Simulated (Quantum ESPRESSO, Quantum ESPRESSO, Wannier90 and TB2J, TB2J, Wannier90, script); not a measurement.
# MnPt3: a test of exchange couplings that could not be completed

Aim: exchange couplings of MnPt3 from a Wannier model, and a test of them on the energies of other orders.

Method: PBE, plane waves, collinear spins, in Quantum ESPRESSO, Wannier90 and TB2J.

### 1. The starting structure

The structure is cubic, space group Pm-3m (No. 221). The conventional cell has a = 3.900 Å, b = 3.900 Å, c = 3.900 Å, α = 90.00°, β = 90.00°, γ = 90.00°. Mn has 12 Pt at 2.76 Å nearest. Nearest to Pt lie 4 Mn at 2.76 Å and 8 Pt at 2.76 Å. Farther neighbours are not listed.

The cell is taken from the Crystallography Open Database. 

### 2. The magnetic state

Isotropic couplings come from the two spin channels of a collinear state, so this run has no spin–orbit coupling. It also sets the energy scale for the windows.

Starting order: parallel moments.

Contents of scf.in:

```
&control
  calculation = 'scf', prefix = 'w', outdir = './tmp', pseudo_dir = './pseudo'
/
&system
  ibrav = 0, nat = 4, ntyp = 2
  ecutwfc = 72
  occupations = 'smearing', smearing = 'fd', degauss = 0.003675
  nbnd = 55
  nspin = 2
  starting_magnetization(1) = 0.350
/
&electrons
  conv_thr = 1e-09, mixing_beta = 0.4, mixing_mode = 'plain', electron_maxstep = 100
/
CELL_PARAMETERS angstrom
 3.90000000 0.00000000 0.00000000
 0.00000000 3.90000000 0.00000000
 0.00000000 0.00000000 3.90000000
ATOMIC_SPECIES
 Mn 1.0 Mn.upf
 Pt 1.0 Pt.upf
ATOMIC_POSITIONS crystal
 Mn 0.00000000 0.00000000 0.00000000
 Pt 0.00000000 0.50000000 0.50000000
 Pt 0.50000000 0.00000000 0.50000000
 Pt 0.50000000 0.50000000 0.00000000
K_POINTS automatic
 5 5 5 0 0 0
```

On the command line:

```console
> OMP_NUM_THREADS=1 mpirun -n 4 pw.x -nk 4 -in scf.in > scf.out
```

Numbers of over 12 decimals in the logs are rounded to 6 here.

The log of the run:

```text
[excerpt: banner, timings and solver notes left out]
Program PWSCF v.7.5 starts
     bravais-lattice index     =            0
     lattice parameter (alat)  =       7.3699  a.u.
     unit-cell volume          =     400.3045 (a.u.)^3
     number of atoms/cell      =            4
     number of atomic types    =            2
     number of electrons       =        69.00
     number of Kohn-Sham states=           55
     kinetic-energy cutoff     =      72.0000  Ry
     charge density cutoff     =     288.0000  Ry
     scf convergence threshold =      1.0E-09
     mixing beta               =       0.4000
     number of iterations used =            8  plain     mixing
     Exchange-correlation= PBE
                           (   1   4   3   4   0   0   0)
     celldm(1)=   7.369932  celldm(2)=   0.000000  celldm(3)=   0.000000
     celldm(4)=   0.000000  celldm(5)=   0.000000  celldm(6)=   0.000000
     crystal axes: (cart. coord. in units of alat)
               a(1) = (   1.000000   0.000000   0.000000 )
               a(2) = (   0.000000   1.000000   0.000000 )
               a(3) = (   0.000000   0.000000   1.000000 )
     reciprocal axes: (cart. coord. in units 2 pi/alat)
               b(1) = (  1.000000  0.000000  0.000000 )
               b(2) = (  0.000000  1.000000  0.000000 )
               b(3) = (  0.000000  0.000000  1.000000 )
     PseudoPot. # 1 for Mn read from file:
     ./pseudo/Mn.upf
     Pseudo is Norm-conserving + core correction, Zval = 15.0
     Generated using ONCVPSP code by D. R. Hamann
     PseudoPot. # 2 for Pt read from file:
     ./pseudo/Pt.upf
     Pseudo is Norm-conserving + core correction, Zval = 18.0
     Generated using ONCVPSP code by D. R. Hamann
     atomic species   valence    mass     pseudopotential
     Mn               15.00     1.00000     Mn( 1.00)
     Pt               18.00     1.00000     Pt( 1.00)
     Starting magnetic structure
     atomic species   magnetization
     Mn              0.350
     Pt              0.000
     48 Sym. Ops., with inversion, found
   Cartesian axes
     site n.     atom                  positions (alat units)
         1        Mn     tau(   1) = (   0.0000000   0.0000000   0.0000000  )
         2        Pt     tau(   2) = (   0.0000000   0.5000000   0.5000000  )
         3        Pt     tau(   3) = (   0.5000000   0.0000000   0.5000000  )
[... cut ...]
    17.9217  17.9541  19.0942  19.4503  19.5915  19.6851  20.0618  20.8306
    21.6530  22.8962  23.1501  23.3896  23.4714  23.9202  26.6649  26.8258
    27.9897  28.7595  32.5268  34.6991  34.7192  34.8023  36.1417  36.3629
    37.8308  38.4403  38.7750  40.9759  41.4642  41.6251  42.2052
          k = 0.2000 0.4000 0.4000 (  4154 PWs)   bands (ev):
   -76.8972 -76.8913 -76.8887 -55.5738 -31.2698 -31.1365 -31.0895 -31.0855
   -31.0131 -30.9524 -30.9110 -30.9081 -30.8732 -24.1994 -24.1979 -24.1975
    14.9635  15.7024  15.8949  16.0947  17.3434  17.4967  17.8776  18.1341
    18.2410  18.3285  18.7850  19.1557  19.2777  19.7708  19.9399  20.7813
    21.2712  23.0501  23.1816  23.3081  23.5060  23.9291  24.9065  25.7040
    28.3747  29.7695  30.5565  32.5257  35.6014  36.9157  37.0536  37.7991
    38.0671  38.2764  39.2406  40.2171  40.4652  41.6540  41.7865
          k = 0.4000 0.4000 0.4000 (  4125 PWs)   bands (ev):
   -76.8946 -76.8912 -76.8912 -55.5738 -31.3274 -31.1385 -31.1371 -31.1371
   -30.9404 -30.9404 -30.8733 -30.8733 -30.8727 -24.1975 -24.1966 -24.1966
    14.8900  15.3024  15.3024  15.3532  17.7567  17.7567  18.1437  18.2216
    18.9064  18.9064  19.3930  19.3930  19.7658  20.2166  20.2166  21.2083
    21.8907  22.7465  22.7465  23.5710  23.5710  24.3231  24.3231  24.3722
    27.7735  27.7735  28.7867  30.6063  36.8371  36.9469  36.9996  36.9996
    39.8967  39.8967  40.0618  40.3821  40.3821  41.5864  42.0781
     the Fermi energy is    21.5651 ev
!    total energy              =   -1001.47522039 Ry
     estimated scf accuracy    <          9.8E-11 Ry
     smearing contrib. (-TS)   =      -0.00296369 Ry
     internal energy E=F+TS    =   -1001.47225669 Ry
     The total energy is F=E-TS. E is the sum of the following terms:
     one-electron contribution =    -248.18330500 Ry
     hartree contribution      =     168.68765439 Ry
     xc contribution           =    -179.45253585 Ry
     ewald contribution        =    -742.52407023 Ry
     total magnetization       =     4.29 Bohr mag/cell
     absolute magnetization    =     4.52 Bohr mag/cell
     convergence has been achieved in  13 iterations
     XML data file, charge density, pseudopotentials, collected wavefunctions
     Called by init_run:
     Called by electrons:
     Called by c_bands:
     Called by *egterg:
     Called by h_psi:
                                        0.00s GPU  (     234 calls)
     General routines
     Parallel routines
=------------------------------------------------------------------------------=
   JOB DONE.
=------------------------------------------------------------------------------=
=------------------------------------------------------------------------------=
   JOB DONE.
=------------------------------------------------------------------------------=
```

Run time: 20 s. Hardware: 4 MPI ranks of Arm Neoverse V2, shared host.

This step gave:

- Fermi energy: 21.57 eV
- magnetization: 4.29 μB
- absolute magnetization: 4.52 μB

Spin moment in the sphere by atom:

```
atom  spin moment in the sphere (μB)
 Mn1                            3.81
 Pt2                            0.15
 Pt3                            0.15
 Pt4                            0.15
```

The run ends ferromagnetic, in the typed pattern.

### 3. States on the Wannier mesh

This interface needs every point of a uniform mesh, without symmetry, and many empty states for the outer window.

Contents of nscf.in:

```
&control
  calculation = 'nscf', prefix = 'w', outdir = './tmp', pseudo_dir = './pseudo', verbosity = 'low'
/
&system
  ibrav = 0, nat = 4, ntyp = 2
  ecutwfc = 72
  occupations = 'smearing', smearing = 'fd', degauss = 0.003675
  nbnd = 90
  nspin = 2
  starting_magnetization(1) = 0.350
  nosym = .true., noinv = .true.
/
&electrons
  conv_thr = 1e-09, mixing_beta = 0.4, mixing_mode = 'plain', electron_maxstep = 100, diago_full_acc = .true.
/
CELL_PARAMETERS angstrom
 3.90000000 0.00000000 0.00000000
 0.00000000 3.90000000 0.00000000
 0.00000000 0.00000000 3.90000000
ATOMIC_SPECIES
 Mn 1.0 Mn.upf
 Pt 1.0 Pt.upf
ATOMIC_POSITIONS crystal
 Mn 0.00000000 0.00000000 0.00000000
 Pt 0.00000000 0.50000000 0.50000000
 Pt 0.50000000 0.00000000 0.50000000
 Pt 0.50000000 0.50000000 0.00000000
K_POINTS crystal
27
 0.0000000000 0.0000000000 0.0000000000 0.03703704
 0.0000000000 0.0000000000 0.3333333333 0.03703704
 0.0000000000 0.0000000000 0.6666666667 0.03703704
 ... (the rest of the uniform mesh)
```

On the command line:

```console
> OMP_NUM_THREADS=1 mpirun -n 4 pw.x -nk 4 -in nscf.in > nscf.out
```

The log of the run:

```text
[excerpt: banner, timings and solver notes left out]
[banner, memory and clock lines left out]
     bravais-lattice index     =            0
     lattice parameter (alat)  =       7.3699  a.u.
     unit-cell volume          =     400.3045 (a.u.)^3
     number of atoms/cell      =            4
     number of atomic types    =            2
     number of electrons       =        69.00
     number of Kohn-Sham states=           90
     kinetic-energy cutoff     =      72.0000  Ry
     charge density cutoff     =     288.0000  Ry
[...]
46.9068  46.9068  47.1518  48.6527  48.6527  49.5395  49.6970  49.6970
    49.8895  52.5780  52.5780  52.8367  53.2887  53.6940  53.6940  56.7082
    56.7082  58.4671  58.4671  59.0074  60.1584  60.1654  60.1654  60.5913
    61.5190  61.5190  62.2351  62.8744  64.8628  64.8628  65.2568  65.2568
    66.8681  67.3308
     the Fermi energy is    21.7554 ev
     (compare with:    21.5651 eV, computed in scf)
     XML data file, pseudopotentials, collected wavefunctions
                                        0.00s GPU  (     525 calls)
                                        0.00s GPU  (     525 calls)
```

The job ended after 70 s (4 MPI ranks; 4.7 min of CPU time).

### 4. The interface to Wannier90, spin up

Overlaps and projections are written for Wannier90; the same call with spin_component = 'down' serves the other channel.

Contents of pw2wan.in:

```
&inputpp
  outdir = './tmp', prefix = 'w', seedname = 'w_up'
  write_mmn = .true., write_amn = .true., spin_component = 'up'
/
```

On the command line:

```console
> OMP_NUM_THREADS=1 mpirun -n 4 pw2wannier90.x -in pw2wan.in > pw2wannier90_up.out
```

The log of the run:

```text
[excerpt: banner, timings and solver notes left out]
[banner, memory and clock lines left out]
     Reading nscf_save data
     ./tmp/w.save/
     IMPORTANT: XC functional enforced from input :
     Exchange-correlation= PBE
                           (   1   4   3   4   0   0   0)
     Any further DFT definition will be discarded
     Please, verify this is what you really want
     Reading collected, re-writing distributed wavefunctions
      Spin CASE ( up )
  Wannier mode is: standalone
  -----------------
  *** Reading nnkp
  -----------------
[...]
[... cut ...]
    0.500000    0.500000    0.000000  2  4  1    1.000000
    0.500000    0.500000    0.000000  2  5  1    1.000000
  Reading data about k-point neighbours
  All neighbours are found
  Opening pp-files
  *** Compute  A projections
  Number of local k points =       54
  AMN calculated
  ---------------
  *** Compute  M
  ---------------
  Number of local k points =       54
  MMN calculated
  *** Orbital terms are not computed
  *** SHC terms are not computed
  ----------------
  *** Write bands
  ----------------
  *** Plot info is not printed
  *** Parity info is not printed
  ------------
  *** Stop pp
  ------------
     Internal routines:
     Internal routines:
```

Run time: 12 s. Hardware: 4 MPI ranks.

### 5. Wannier90, spin up

The subspace is chosen for smoothness across the zone with the frozen states kept; with no localisation steps the functions are the projections of the trial orbitals on that subspace.

Contents of w_up.win:

```
num_wann = 36
num_bands = 74
exclude_bands = 1-16
dis_win_max = 64.86
dis_froz_max = 23.57
dis_num_iter = 200
dis_conv_tol = 1e-7
dis_mix_ratio = 0.8
num_iter = 0
conv_tol = 1e-6
conv_window = 4
num_print_cycles = 50
guiding_centres = true
write_hr = true
write_xyz = true
begin projections
f=0.000000,0.000000,0.000000:s;p;d
f=0.000000,0.500000,0.500000:s;p;d
f=0.500000,0.000000,0.500000:s;p;d
f=0.500000,0.500000,0.000000:s;p;d
end projections
begin unit_cell_cart
ang
 3.90000000 0.00000000 0.00000000
 0.00000000 3.90000000 0.00000000
 0.00000000 0.00000000 3.90000000
end unit_cell_cart
begin atoms_frac
Mn 0.00000000 0.00000000 0.00000000
Pt 0.00000000 0.50000000 0.50000000
Pt 0.50000000 0.00000000 0.50000000
Pt 0.50000000 0.50000000 0.00000000
end atoms_frac
mp_grid = 3 3 3
begin kpoints
 0.0000000000 0.0000000000 0.0000000000
 0.0000000000 0.0000000000 0.3333333333
 0.0000000000 0.0000000000 0.6666666667
 ... (the rest of the uniform mesh)
end kpoints
```

On the command line:

```console
> OMP_NUM_THREADS=1 mpirun -n 4 wannier90.x w_up > wannier90_up.out
```

The log of the run:

```text
[excerpt: banners, tables of k-points and intermediate centres left out]
                                    SYSTEM
                                    ------
                              Lattice Vectors (Ang)
                    a_1     3.900000   0.000000   0.000000
                    a_2     0.000000   3.900000   0.000000
                    a_3     0.000000   0.000000   3.900000
                   Unit Cell Volume:      59.31900  (Ang^3)
                        Reciprocal-Space Vectors (Ang^-1)
                    b_1     1.611073   0.000000   0.000000
[...]
 All done: wannier90 exiting
```

This step gave:

| Item | Value |
| --- | --- |
| gauge-invariant spread | 25.22 Å² |
| diagonal spread | 0 Å² |
| off-diagonal spread | 18.20 Å² |
| total spread | 43.42 Å² |

Interpolated by postw90 (geninterp) along a path through the zone, the model misses the run's bands near the Fermi energy by 53 meV r.m.s. (330 meV at most).

### 6. Wannier90, spin down

w_dn.win is the same file as w_up.win; the overlaps are those of the other spin channel.

On the command line:

```console
> OMP_NUM_THREADS=1 mpirun -n 4 wannier90.x w_dn > wannier90_dn.out
```

The log of the run:

```text
[excerpt: banners, tables of k-points and intermediate centres left out]
                                    SYSTEM
                                    ------
                              Lattice Vectors (Ang)
                    a_1     3.900000   0.000000   0.000000
                    a_2     0.000000   3.900000   0.000000
                    a_3     0.000000   0.000000   3.900000
                   Unit Cell Volume:      59.31900  (Ang^3)
                        Reciprocal-Space Vectors (Ang^-1)
                    b_1     1.611073   0.000000   0.000000
[...]
 All done: wannier90 exiting
```

Read from the output:

```
gauge-invariant spread : 26.20 Å²
diagonal spread        : 0 Å²
off-diagonal spread    : 18.87 Å²
total spread           : 45.07 Å²
```

Interpolated by postw90 (geninterp) along a path through the zone, the model misses the run's bands near the Fermi energy by 72 meV r.m.s. (551 meV at most).

### 7. Couplings by TB2J

On the command line:

```console
> OMP_NUM_THREADS=1 wann2J.py --posfile POSCAR --efermi 21.5651 --kmesh 7 7 7 --elements Mn --prefix_up w_up --prefix_down w_dn --emin -10.9 --nz 60 --rcut 8 --np 1 --output_path TB2J_results > tb2j.out
```

The log of the run:

```text
TB2J version 0.9.22
Copyright (C) 2018-2026  TB2J group.
This software is distributed with the 2-Clause BSD License, without any warranty. For more details, see the LICENSE file delivered with this software.
Reading atomic structure from file ./POSCAR.
Reading Wannier90 hamiltonian: spin up.
Reading Wannier90 hamiltonian: spin down.
Starting to calculate exchange.
Using CPU for calculation.
starting to prepare eigenvalues and eigenvectors for 343 k-points...
Finished preparing eigenvalues and eigenvectors.
starting to prepare eigenvalues and eigenvectors for 343 k-points...
Finished preparing eigenvalues and eigenvectors.
A gap is found at -10.227290, set emin to it.
Green's function Calculation started.
All calculation finished. The results are in TB2J_results directory.
```

The first shells as TB2J gives them (meV; mean, least and largest), not tested:

| pair | distance (Å) | pairs | mean | least | largest |
| --- | --- | --- | --- | --- | --- |
| Mn-Mn | 3.900 | 6 | 7.91 | 7.91 | 7.91 |
| Mn-Mn | 5.515 | 12 | -0.522 | -0.532 | -0.510 |
| Mn-Mn | 6.755 | 8 | 2.16 | 2.16 | 2.16 |

(Continued in part 2 of 2.)

[Logs and program files are shortened in this print: banners, set-up blocks, solver, clock and traceback lines can be left out without a mark of their own.]

[Logs are printed without paths, hosts, clocks, repeated set-up lines and the standing remarks that a program may print on its own settings, such as how far it seeks lower states.]

[Hosts, paths, dates, database ids (printed as entryN), source tags and the programs' standing remarks are cut or masked in the printed files.]

[Where a cell is said to come from a database of computed structures, the database is the Materials Project.]

[Lattice constants of own cells that a recipe calls measured were typed without a cited source.]
